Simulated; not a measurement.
# Ewald energy of hexagonal close-packed hafnium and its pressure, from the ion-sphere model

## Problem

A plane-wave calculation of a metal lists among its energies an Ewald term, the electrostatic energy of the ions in a uniform background of opposite charge. For an ion with many valence electrons this term is enormous, and its size alone does not show whether it is right. An independent estimate can expose a wrong valence charge, a wrong unit or a confusion between energy per atom and energy per cell.

The case is hexagonal close-packed hafnium, with two atoms in the cell. Its volume comes from a density-functional relaxation with the PBE functional, whose starting structure was taken from the Crystallography Open Database. The pseudo-ion charge counts every electron that the data set treats as valence, including filled shells below the conduction electrons.

| quantity | symbol | value | unit | origin |
| --- | --- | --- | --- | --- |
| volume an atom | $V_a$ | 22.529 | Å³ | computed [1] |
| valence charge of the Hf pseudo-ion | $Z$ | 26 | e | property of the data set used in the run |

[1] Computed: unnamed code, plane-wave PAW DFT, PBE; relaxation of a reference phase for chemical potentials.

Constants: $e^2/4\pi\varepsilon_0$ = 14.4 eV Å; 160.22 GPa per eV/Å³.

The runs behind the computed values (settings):

| task | program | k mesh | cutoff | occupations | volume an atom (Å³) |
| --- | --- | --- | --- | --- | --- |
| relaxation | unnamed code | 14×14×8 | 420 eV | fermi-dirac 0.05 eV | 22.529 |

1. Derive the electrostatic energy per atom, replacing the atomic cell by a sphere.
2. Evaluate it for hafnium.
3. Find the pressure that this term exerts.
4. Decide whether the estimate could serve to compare crystal structures.

## Solution

### From the lattice to one neutral sphere

In a periodic crystal the ion-ion, ion-electron and electron-electron Coulomb energies each diverge at the reciprocal vector $G=0$. The divergences cancel in a neutral cell, so the code drops them from all three. For the ion-ion term this amounts to placing the point charges $Ze$ in a uniform background of charge density

$$\rho=-\frac{Ze}{V_a}.$$

The crystal divides into neutral Wigner-Seitz cells, each holding one ion and its share of the background. The approximation is to replace each cell by a sphere of the same volume,

$$\frac{4\pi}{3}r_s^3=V_a.$$

By Gauss's law a neutral, spherically symmetric charge has no field outside itself, so separate spheres do not interact. The energy per atom is then that of a single sphere, in two parts. The ion attracts the background:

$$E_1=\int_0^{r_s}\frac{Ze\,\rho}{4\pi\varepsilon_0 r}\,4\pi r^2\,dr=-\frac{3}{2}\frac{Z^2e^2}{4\pi\varepsilon_0 r_s}.$$

The background repels itself. Building it up shell by shell, with charge of magnitude $q(r)=Ze\,(r/r_s)^3$ inside radius $r$, gives

$$E_2=\int_0^{r_s}\frac{q}{4\pi\varepsilon_0 r}\frac{dq}{dr}\,dr=\frac{3}{5}\frac{Z^2e^2}{4\pi\varepsilon_0 r_s}.$$

Together,

$$E=E_1+E_2=-\frac{9}{10}\frac{Z^2e^2}{4\pi\varepsilon_0 r_s}.$$

### The energy for hafnium

The sphere radius is

$$r_s=\left(\frac{3V_a}{4\pi}\right)^{1/3}=\left(\frac{3\times22.529\ \text{Å}^3}{4\pi}\right)^{1/3}=1.7521\ \text{Å}.$$

The attraction and the self-energy follow:

$$E_1=-1.5\times\frac{26^2\times14.400\ \text{eV Å}}{1.7521\ \text{Å}}=-8333.8\ \text{eV},$$

$$E_2=0.6\times\frac{26^2\times14.400\ \text{eV Å}}{1.7521\ \text{Å}}=3333.5\ \text{eV}.$$

Their sum is the energy per atom:

$$E=-8333.8\ \text{eV}+3333.5\ \text{eV}=-5000.3\ \text{eV}.$$

### The pressure of this term

At fixed charge, $E\propto 1/r_s\propto V_a^{-1/3}$. Hence

$$P=-\frac{dE}{dV_a}=\frac{E}{3V_a}.$$

With the conversion from eV/Å³ to GPa,

$$P=\frac{-5000.3\ \text{eV}}{3\times22.529\ \text{Å}^3}\times160.22\ \frac{\text{GPa}}{\text{eV/Å}^3}=-11850\ \text{GPa}.$$

The negative sign means that the term pulls the crystal together. The metal does not feel this pressure by itself. If the electrons stayed in compact spherical clouds around their ions, the neutral atoms would not interact, and the total electrostatic energy would not depend on volume. The Hartree and ion-electron terms together must therefore cancel most of the Ewald pressure. The kinetic and exchange-correlation energies balance what remains.

### The shape of the cell

| quantity | model | reference value | unit | model less reference |
| --- | --- | --- | --- | --- |
| electrostatic energy an atom, against the Ewald sum of the run | −5000.3 | −4976.3 (a) | eV | −24 (−0.5 %) |

(a) Full calculation, as in [1].

The reference is the Ewald sum of the same run, an exact lattice sum for point charges in a uniform background. The density functional affects it only through the cell geometry, and the estimate uses the same volume and charge. The comparison therefore tests the replacement of the cell by a sphere, and nothing about the electrons of hafnium.

The estimate is too negative by 24 eV, or 0.5 %. The sign is required: the ion-sphere energy is a lower bound, the Lieb-Narnhofer bound, for equal point charges in a uniform background. A real cell has corners and flat faces, and its energy lies above that of the sphere.

The size also fits. Ideal close packing, whose cell is nearly spherical, lies roughly half a per cent above the bound, which accounts for nearly all of the miss. Hafnium's axial ratio $c/a$ is somewhat below the ideal value and adds a little more.

For a lattice of fixed shape the law $E\propto V_a^{-1/3}$ is exact, so the pressure carries the same relative error. That is about 60 GPa, comparable with the bulk moduli of many metals.

The answer to the fourth part is no. Energy differences between competing metal structures are usually well below 1 eV per atom, far smaller than the miss. Moreover, the sphere gives every structure the same energy at a given volume, so it cannot rank them at all.

### Use as a check on a calculation

No experiment measures this energy separately. It depends on which electrons the potential treats as valence, and only its sum with the Hartree and ion-electron terms is free of the convention for $G=0$. Ewald terms from runs with different valence charges therefore cannot be compared as if they were properties of hafnium.

The estimate is useful for checking the input and output of a run. Because $E\propto Z^2$, a valence charge wrong by one unit shifts the result by about 8 %, and reading the energy of the two-atom cell as that of one atom doubles it. Such a check can bear an error of a few per cent, so the sphere is ample. A total energy, a stress or a choice between structures needs the exact lattice sum.

Measured cost: 36 s on 1 thread of Intel Xeon at 2.80GHz (Skylake/Cascade Lake), shared host (cell relaxation, PBE, Hf, 2 atoms, k-mesh 14×14×8, cutoff 420 eV).
